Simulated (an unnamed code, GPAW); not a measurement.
# Energy-loss spectra of Ga2TeS (model structure) at finite momentum

What would EELS show for Ga2TeS (model structure) at finite q? The cell was made here by substitution or stacking, whether or not such a phase is known. The cell is first relaxed with the unnamed code.

Method: DFT, RPBE, plane-wave PAW (GPAW data sets), scalar-relativistic, RPA, finite momentum transfer, in GPAW 26.7.0.

Report form: the programs' logs are mostly left out.

**1. The structure**

The cell holds 4 atoms: 1 Te, 2 Ga and 1 S. Cell: a = 3.856 Å, b = 3.856 Å, c = 33.552 Å, α = 90.0°, β = 90.0°, γ = 120.0°. All Se replaced by Te in a single layer of Ga2SeS. Vacuum lies along c. The height across the vacuum is the one that the program set for its solve, not the one typed.

Coordinates:

```cif
data_structure
_symmetry_space_group_name_H-M 'P 1'
_symmetry_Int_Tables_number 1
_cell_length_a 3.8559
_cell_length_b 3.8559
_cell_length_c 33.5519
_cell_angle_alpha 90.000
_cell_angle_beta 90.000
_cell_angle_gamma 120.000
_cell_volume 432.02
loop_
_atom_site_label
_atom_site_type_symbol
_atom_site_fract_x
_atom_site_fract_y
_atom_site_fract_z
_atom_site_occupancy
Te1 Te 0.00000 0.00000 0.23601 1
Ga2 Ga 0.66667 0.33333 0.34952 1
Ga3 Ga 0.66667 0.33333 0.27326 1
S4 S 0.00000 0.00000 0.38134 1
```

**2. Relaxation**

The structure was built or cut out here, so it is relaxed before any spectrum is computed.

This step: DFT, RPBE, plane-wave PAW, default files, scalar-relativistic, relaxation (unnamed code).

The input, input.yaml:

```yaml
crystal:
  lattice:
    - [3.8559378695, -2.9e-09, 0.0]
    - [-1.9279689323, 3.3393401519, 0.0]
    - [0.0, 0.0, 20.71316188]
  atoms:
    - { symbol: Te, position: [0.0, 0.0, 0.38229798] }
    - { symbol: Ga, position: [0.6666666667, 0.3333333333, 0.56615765] }
    - { symbol: Ga, position: [0.6666666667, 0.3333333333, 0.4426425] }
    - { symbol: S, position: [0.0, 0.0, 0.61770202] }
  periodic: [true, true, false]
kpoints:
  mp_grid: { grid: [7, 7, 1] }
scf:
  occupations: { method: fermi_dirac, width: 0.05 }
hamiltonian:
  xc: rpbe
output:
  forces: true
  stress: true
relax:
  f_tol: 0.02
  max_steps: 50
  cell: {}
```

Started as:

```sh
$ dft run input.yaml --threads 1 --pin off --max-ram 4096MiB --backend cpu --events-out ev --progress --plain --runs-dir out
```

It took 48 s on 1 thread of Arm Neoverse V2, shared host; peak memory 0.55 GiB.

With the open boundary the program solves in a cell lengthened to 33.6 Å along the normal; volumes below are of that cell.

The steps of the relaxation:

| step | energy less that of the first step (eV) | largest force component (eV/Å) | volume (Å³) |
| --- | --- | --- | --- |
| 1 | 0.0000 | 1.6682 | 432.02 |
| 2 | -0.1129 | 0.9329 | 447.33 |
| 3 | -0.1720 | 0.1193 | 452.22 |
| 4 | -0.1735 | 0.0204 | 452.64 |
| 5 | -0.1736 | 0.0041 | 453.44 |
| 6* | -0.1746 | 0.0041 | 453.44 |

Relaxation steps marked * repeat the geometry before them on a plane-wave basis chosen anew for their cell, so energy and pressure can jump there.

Forces are held to the 6 operations that the run works with; a distortion that breaks them can't arise in this run.

| cell as run | before | after | change |
| --- | --- | --- | --- |
| a (Å) | 3.856 | 3.950 | +2.4 % |
| b (Å) | 3.856 | 3.950 | +2.4 % |

The atoms that moved most (Å, along periodic axes as changes of fractional coordinates times the final cell, across vacuum about the mean position):

| atom | dx | dy | dz | length |
| --- | --- | --- | --- | --- |
| Ga3 | 0.000 | 0.000 | 0.089 | 0.089 |
| S4 | 0.000 | 0.000 | -0.087 | 0.087 |
| Te1 | 0.000 | 0.000 | -0.032 | 0.032 |
| Ga2 | 0.000 | 0.000 | 0.030 | 0.030 |

The relaxed structure:

```
Te Ga S
1.0
     3.95034    0.00000    0.00000
    -1.97517    3.42110    0.00000
     0.00000    0.00000   33.55192
Te Ga S
1 2 1
Direct
  0.00000 0.00000 0.23506
  0.66667 0.33333 0.35040
  0.66667 0.33333 0.27592
  0.00000 0.00000 0.37874
```

The relaxation ends with a largest force component of 0.0041 eV/Å.

**3. Ground state**

The self-consistent density comes first; it also tells whether there is a gap, which decides the occupations and the need for a Drude term.

This step: DFT, RPBE, plane-wave PAW (GPAW data sets), scalar-relativistic, ground state (GPAW 26.7.0).

The cell differs from the one that the last finished run ended in (c 33.552 → 20.713 Å).

The input, gs.py:

```python
from ase import Atoms
from ase.dft.bandgap import bandgap
from gpaw import GPAW, PW, FermiDirac

atoms = Atoms(['Te', 'Ga', 'Ga', 'S'],
              cell=[[3.950341068028, -0.000000002893, 0.000000000000],
                    [-1.975170531508, 3.421095719972, 0.000000000000],
                    [0.000000000000, 0.000000000000, 20.713161880000]],
              scaled_positions=[[1.000000000000, 0.000000000000, 0.383633074200],
                                [0.666666666667, 0.333333333333, 0.570450923400],
                                [0.666666666667, 0.333333333333, 0.449819985700],
                                [1.000000000000, 0.000000000000, 0.616366925800]],
              pbc=[True, True, False])
atoms.calc = GPAW(mode=PW(400), xc='RPBE', kpts={'size': (7, 7, 1), 'gamma': True},
                  occupations=FermiDirac(0.05), maxiter=150, txt='gs.txt')
print('energy (eV)', atoms.get_potential_energy())
print('Fermi level (eV)', atoms.calc.get_fermi_level())
print('valence electrons', atoms.calc.get_number_of_electrons())
print('gap (eV)', bandgap(atoms.calc, output=None)[0])
print('direct gap (eV)', bandgap(atoms.calc, direct=True, output=None)[0])
atoms.calc.write('gs.gpw')
```

Started as:

```sh
$ OMP_NUM_THREADS=1 python gs.py
```

Read-outs, printed or worked out from the files:

| Item | Value |
| --- | --- |
| energy | -13.70 eV |
| Fermi energy | -1.210 eV |
| gap on the k-mesh | 1.003 eV |
| direct gap on the mesh | 1.003 eV |
| electrons | 18 |

There is a gap, 1.00 eV on this mesh (points off the mesh can give less).

**4. Bands for the response**

At the fixed density, many empty bands are solved on the mesh of the response, since the spectrum sums over them.

This step: DFT, RPBE, plane-wave PAW (GPAW data sets), scalar-relativistic, bands at fixed density (GPAW 26.7.0).

The input, nscf.py:

```python
from ase.dft.bandgap import bandgap
from gpaw import GPAW, FermiDirac

calc = GPAW('gs.gpw').fixed_density(kpts={'size': (24, 24, 1), 'gamma': True}, nbands=62, convergence={'bands': 56},
                                    occupations=FermiDirac(0.001), txt='nscf.txt')
print('gap (eV)', bandgap(calc, output=None)[0])
print('direct gap (eV)', bandgap(calc, direct=True, output=None)[0])
print('top band over the Fermi level (eV)', min(calc.get_eigenvalues(kpt=k)[55] for k in range(len(calc.get_ibz_k_points()))) - calc.get_fermi_level())
calc.write('full.gpw', mode='all')
```

Started as:

```sh
$ OMP_NUM_THREADS=1 python nscf.py
```

**5. Loss at finite momentum**

At finite momentum transfer the loss function −Im 1/ε shows plasmons and single-particle transitions.

This step: DFT, RPBE, plane-wave PAW (GPAW data sets), scalar-relativistic, RPA, finite momentum transfer (GPAW 26.7.0).

The input, eels.py:

```python
import numpy as np
from gpaw.response.df import DielectricFunction

df = DielectricFunction('full.gpw', frequencies={'type': 'nonlinear', 'domega0': 0.03, 'omega2': 8},
                        ecut=50,
                        eta=0.05,
                        nbands=56,
                        truncation='2D',
                        txt='df.txt')
for i, q_c in enumerate([[0.0833333333, 0.0833333333, 0.0000000000], [0.2500000000, 0.2500000000, 0.0000000000], [0.5000000000, 0.5000000000, 0.0000000000]]):
    df.get_eels_spectrum(xc='RPA', q_c=np.array(q_c), filename=f'eels_{i}.csv')
```

Started as:

```sh
$ OMP_NUM_THREADS=1 python eels.py
```

Numbers from this step:

* centre of weight of the strongest loss peak in the window: 12.30 eV

The loss function −Im 1/ε(q,E) has structure finer than the step of the table below, so its rows give means over 0.5 eV, whole bins alone (the curve runs from 0 to 17.2 eV). Peaks (eV: height): q = 0.27 Å⁻¹ 12.18: 1.19; q = 1.59 Å⁻¹ 11.48: 0.168, 13.08: 0.209.

The momentum lies along (0.50, 0.87, 0.00); shown as far as the bands summed reach, 17 eV; for a sheet the height is as the program scales it. The loss function −Im 1/ε(q,E) by energy loss; means over each step:

| energy loss (eV) | q = 0.27 Å⁻¹ | q = 0.80 Å⁻¹ | q = 1.59 Å⁻¹ |
| --- | --- | --- | --- |
| 0.5 | 4.0e-4 | 1.7e-4 | 7.1e-5 |
| 1.0 | 0.00101 | 3.7e-4 | 1.6e-4 |
| 1.5 | 0.00650 | 6.9e-4 | 4.5e-4 |
| 2.0 | 0.0132 | 0.00379 | 8.6e-4 |
| 2.5 | 0.0197 | 0.00986 | 0.00188 |
| 3.0 | 0.0278 | 0.0155 | 0.00520 |
| 3.5 | 0.0463 | 0.0231 | 0.0129 |
| 4.0 | 0.0630 | 0.0405 | 0.0213 |
| 4.5 | 0.0949 | 0.0572 | 0.0320 |
| 5.0 | 0.152 | 0.0821 | 0.0344 |
| 5.5 | 0.192 | 0.101 | 0.0354 |
| 6.0 | 0.213 | 0.108 | 0.0427 |
| 6.5 | 0.226 | 0.113 | 0.0415 |
| 7.0 | 0.288 | 0.114 | 0.0510 |
| 7.5 | 0.371 | 0.130 | 0.0531 |
| 8.0 | 0.402 | 0.176 | 0.0486 |
| 8.5 | 0.564 | 0.176 | 0.0554 |
| 9.0 | 0.582 | 0.217 | 0.0621 |
| 9.5 | 0.607 | 0.217 | 0.0583 |
| 10.0 | 0.716 | 0.190 | 0.0696 |
| 10.5 | 0.879 | 0.203 | 0.0821 |
| 11.0 | 0.914 | 0.230 | 0.118 |
| 11.5 | 0.997 | 0.258 | 0.156 |
| 12.0 | 1.17 | 0.290 | 0.122 |
| 12.5 | 1.14 | 0.281 | 0.155 |
| 13.0 | 1.04 | 0.292 | 0.197 |
| 13.5 | 0.965 | 0.317 | 0.195 |
| 14.0 | 0.894 | 0.336 | 0.172 |
| 14.5 | 0.763 | 0.350 | 0.170 |
| 15.0 | 0.614 | 0.372 | 0.184 |
| 15.5 | 0.560 | 0.426 | 0.205 |
| 16.0 | 0.540 | 0.434 | 0.195 |
| 16.5 | 0.509 | 0.518 | 0.196 |

**6. Outcome**

```yaml
centre_of_weight_of_the_strongest_loss_peak_in_the_window: 12.3 eV
```

**Reading.** At q = 0.27 Å⁻¹ the loss function has distinct maxima near 8.7 eV and 12.2 eV. Heights and fine structure depend on the k-mesh and the broadening typed. Spin-orbit coupling is left out although heavy atoms are present. The window ends at 17 eV, and stronger loss can lie above it. Excitons are missing, and the RPBE gap sets the onset of loss too low as a rule.

[Machine, clock and banner lines and Python warnings are left out of the logs.]

[Logs are printed without paths, hosts, clocks, repeated set-up lines and the standing remarks that a program may print on its own settings, such as how far it seeks lower states.]

[Hosts, paths, dates, database ids (printed as entryN), source tags and the programs' standing remarks are cut or masked in the printed files.]
